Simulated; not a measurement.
**YS (Fm-3m): phonon inputs changed**

Which inputs matter for the phonons of YS (Fm-3m), and which break the run?

Calculated with an electronic-structure code; DFT PBEsol, scalar-relativistic, plane waves, norm-conserving pseudopotentials.

Most raw output is cut from this account.

## 1. Set-up

The structure is cubic, space group Fm-3m (No. 225). Conventional cell: a = 5.459 Å, b = 5.459 Å, c = 5.459 Å, α = 90.00°, β = 90.00°, γ = 90.00°. Nearest to Y lie 6 S at 2.73 Å. S has 6 Y at 2.73 Å nearest. Farther neighbours and most contacts between anions are not listed.

## 2. Linear response at the zone centre

The cell comes from relaxations at this level that are not shown. The zone centre comes first: it holds the modes that light can see, as far as symmetry allows. No field response is asked, since the mesh shows no gap.

input.yaml

```yaml
crystal:
  lattice:
    - [0.0, 2.7293379418, 2.7293379418]
    - [2.7293379418, 0.0, 2.7293379418]
    - [2.7293379418, 2.7293379418, 0.0]
  atoms:
    - { symbol: "Y", position: [0.5, 0.5, 0.5] }
    - { symbol: S, position: [0.0, 0.0, 0.0] }
kpoints:
  mp_grid: { grid: [12, 12, 12] }
hamiltonian:
  xc: pbesol
  pseudopotentials: { kind: nc }
scf:
  occupations: { method: methfessel_paxton, width: 0.15 }
output:
  eigenvalues: true
phonons:
  method: dfpt
```

Run with:

```sh
$ dft run input.yaml --threads 4 --pin off --max-ram 7168MiB --backend cpu --events-out ev --progress --plain --runs-dir out
```

It took 17 s on 4 threads of Arm Neoverse V2, shared host; peak memory 1 GiB; 67 s of CPU time.

Numbers from this step:

* volume per atom: 20.33 Å³
* gap on the k-mesh: 0 eV
* sum-rule residual before enforcement: 3.57e-5 eV/Å²
* point group: m-3m
* highest optical mode at the zone centre (no LO-TO term): 300.1 cm⁻¹
* lowest optical zone-centre mode: 300.1 cm⁻¹

Patterns of degenerate modes are one choice out of their space. Modes at Γ, with each element's share of the kinetic energy:

```csv
mode,frequency (cm⁻¹),symmetry,Y %,S %
1,0.0,acoustic,73,27
2,0.0,acoustic,73,27
3,0.0,acoustic,73,27
4,300.1,T1u,27,73
5,300.1,T1u,27,73
6,300.1,T1u,27,73
```

Displacements in mode 6 (300.1 cm⁻¹), the largest set to 1:
```
Y1   0.00  0.00 -0.36
S2   0.00  0.00  1.00
```

Before it was imposed, the acoustic sum rule was missed by 3.6e-5 eV/Å². Small misses are needed for a sound result but don't prove that mesh and cutoff are converged. The lowest optical mode is real, 300 cm⁻¹.

## 3. The dispersion

Stability and thermal properties need the whole zone. Linear response on a 4×4×4 q mesh gives force constants as far as a supercell of that size would.

Changes to input.yaml since step 2:

```diff
@@ -19 +19,8 @@
   method: dfpt
+  qmesh: [4, 4, 4]
+  temperatures: { t_max: 1000, t_step: 50 }
+  qpath:
+    path:
+      - [[0.0, 0.0, 0.0], [0.5, 0.0, 0.5], [0.625, 0.25, 0.625]]
+      - [[0.375, 0.375, 0.75], [0.0, 0.0, 0.0], [0.5, 0.5, 0.5], [0.5, 0.25, 0.75], [0.5, 0.0, 0.5]]
+    npoints: 10
```

The job ended after 9.5 min (4 threads; peak memory 4.9 GiB).

This step gave:

- sum-rule residual before enforcement: 3.15e-5 eV/Å²
- lowest frequency on the path: 0 cm⁻¹
- highest frequency on the path or at a solved wavevector: 301.8 cm⁻¹
- mean frequency: 203.2 cm⁻¹
- Debye temperature (second moment): 413 K
- logarithmic mean frequency: 180.6 cm⁻¹
- lowest mode on the q mesh (acoustic modes at Γ apart): 72.49 cm⁻¹
- zero-point energy per atom: 37.79 meV
- heat capacity at 300 K: 22.77 J/(mol atoms K)
- vibrational entropy at 300 K: 29.67 J/(mol atoms K)
- edges of the widest gap between branches, on path and mesh: 145.9, 281 cm⁻¹

Frequencies (cm⁻¹) solved at each irreducible wavevector; negative means imaginary. Frequencies by wavevector, by row:

```csv
q in reciprocal lattice units,star,mode 1,mode 2,mode 3,mode 4,mode 5,mode 6
0 0 0,1,0,0,0,300.1,300.1,300.1
0 0 0.25,8,99,99,121.2,293.6,295.6,295.6
0 0 -0.5,4,132.4,145.9,145.9,281,281,301.8
0 0.25 0.25,6,72.5,72.5,142.9,292.9,296.8,296.8
0 0.25 -0.5,24,105.2,121.3,124.7,290.8,291.7,295.6
0 0.25 -0.25,12,93.1,137.6,138.6,284.1,291.3,293.3
0 -0.5 -0.5,3,98,98,107.8,295.1,295.1,299.5
0.25 -0.5 -0.25,6,108.1,108.1,120.3,287.5,293.2,293.2
```

Symmetry leaves 8 wavevectors to solve. The lowest mode among them, the acoustic zeros apart, lies at q = (0, 0.25, 0.25) and is real, 72.5 cm⁻¹.

## 4. Test: the unrelaxed cell

The change under test: the unrelaxed cell. Away from rest the second derivatives are not those of a minimum. Against the base run the input also has a 2×2×2 q mesh and a cap on SCF iterations.

Changes to input.yaml since step 3:

```diff
@@ -2,5 +2,5 @@
   lattice:
-    - [0.0, 2.7293379418, 2.7293379418]
-    - [2.7293379418, 0.0, 2.7293379418]
-    - [2.7293379418, 2.7293379418, 0.0]
+    - [0.0, 2.74365, 2.74365]
+    - [2.74365, 0.0, 2.74365]
+    - [2.74365, 2.74365, 0.0]
   atoms:
@@ -15,2 +15,3 @@
   occupations: { method: methfessel_paxton, width: 0.15 }
+  max_iter: 70
 output:
@@ -19,3 +20,3 @@
   method: dfpt
-  qmesh: [4, 4, 4]
+  qmesh: [2, 2, 2]
   temperatures: { t_max: 1000, t_step: 50 }
```

The job ended after 59 s (4 threads; peak memory 2 GiB).

The run finished. A setting was moved off its sound value on purpose, so it serves as a test and not as the result.

The fault put into the input: phonons at the unrelaxed input cell.

## 5. Test: SCF threshold 1e-07 eV

The change under test: SCF threshold 1e-07 eV. Left out, the threshold of a response run is 1e-10 eV or tighter, since second derivatives need a tighter ground state than energies do; the typed value is looser. Against the base run the input also has a 2×2×2 q mesh.

input.yaml, the sections that differ from step 4:

```yaml
crystal:
  lattice:
    - [0.0, 2.7293379418, 2.7293379418]
    - [2.7293379418, 0.0, 2.7293379418]
    - [2.7293379418, 2.7293379418, 0.0]
  atoms:
    - { symbol: "Y", position: [0.5, 0.5, 0.5] }
    - { symbol: S, position: [0.0, 0.0, 0.0] }
scf:
  occupations: { method: methfessel_paxton, width: 0.15 }
  convergence: { dr2_threshold: 1.0e-07 }
# kpoints, hamiltonian, output, phonons: as in step 4
```

The job ended after 62 s (4 threads; peak memory 2.1 GiB).

The run was cut off at the time limit after its SCF cycle had converged; no result of it is taken.

The program's message: “Warning: RAYON_NUM_THREADS=4 ignored”

## 6. Test: a typed displacement of 0.0005 Å

The change under test: a typed displacement of 0.0005 Å. A short step drowns in force noise and a long one picks up anharmonic terms. Against the base run the input also has finite displacements, to which this key belongs, in place of linear response, in a 2×2×2 supercell.

Changes to input.yaml since step 5:

```diff
@@ -15,3 +15,2 @@
   occupations: { method: methfessel_paxton, width: 0.15 }
-  convergence: { dr2_threshold: 1.0e-07 }
 output:
@@ -19,4 +18,4 @@
 phonons:
-  method: dfpt
-  qmesh: [2, 2, 2]
+  method: fd
+  supercell: [2, 2, 2]
   temperatures: { t_max: 1000, t_step: 50 }
@@ -27 +26,2 @@
     npoints: 10
+  amplitude: 0.0005
```

Run time: 1.8 min. Hardware: 4 threads; peak memory 3.4 GiB.

The run was cut off at the time limit after its SCF cycle had converged; no result of it is taken.

The program's message: “Warning: RAYON_NUM_THREADS=4 ignored”

## 7. Test: symmetry off

The change under test: symmetry off. The result should not change, only the cost. Against the base run the input also has no q mesh.

input.yaml, the sections that differ from step 6:

```yaml
crystal:
  lattice:
    - [0.0, 2.7293379418, 2.7293379418]
    - [2.7293379418, 0.0, 2.7293379418]
    - [2.7293379418, 2.7293379418, 0.0]
  atoms:
    - { symbol: "Y", position: [0.5, 0.5, 0.5] }
    - { symbol: S, position: [0.0, 0.0, 0.0] }
  symmetry: { detect: false }
phonons:
  method: dfpt
# kpoints, hamiltonian, scf, output: as in step 6
```

Run time: 82 s. Hardware: 4 threads; peak memory 3.9 GiB.

The run was cut off at the time limit after its SCF cycle had converged; no result of it is taken.

The program's message: “Warning: RAYON_NUM_THREADS=4 ignored”

## 8. Summary of results

```
highest optical mode at the zone centre (no LO-TO term), base : 300 cm⁻¹
lowest optical zone-centre mode, base                         : 300 cm⁻¹
```

With the unrelaxed cell the modes at Γ move by up to 8.9 cm⁻¹, and the result is not to be trusted. With SCF threshold 1e-07 eV the run was stopped at its time limit after 62 s, which says nothing on the setting. With a typed displacement of 0.0005 Å the run was stopped at its time limit after 110 s, which says nothing on the setting. With symmetry off the run was stopped at its time limit after 82 s, which says nothing on the setting. With no gap, or one that is small against the smearing, the frequencies hang on the k mesh and the smearing, most of all near Kohn anomalies. The phonon runs are without spin polarisation, although the cell has an odd electron count. These are harmonic frequencies at zero temperature: anharmonic shifts, linewidths and thermal expansion are left out.

[Logs are printed without paths, hosts, clocks, repeated set-up lines and the standing remarks that a program may print on its own settings, such as how far it seeks lower states.]

[Hosts, paths, dates, database ids (printed as entryN), source tags and the programs' standing remarks are cut or masked in the printed files.]
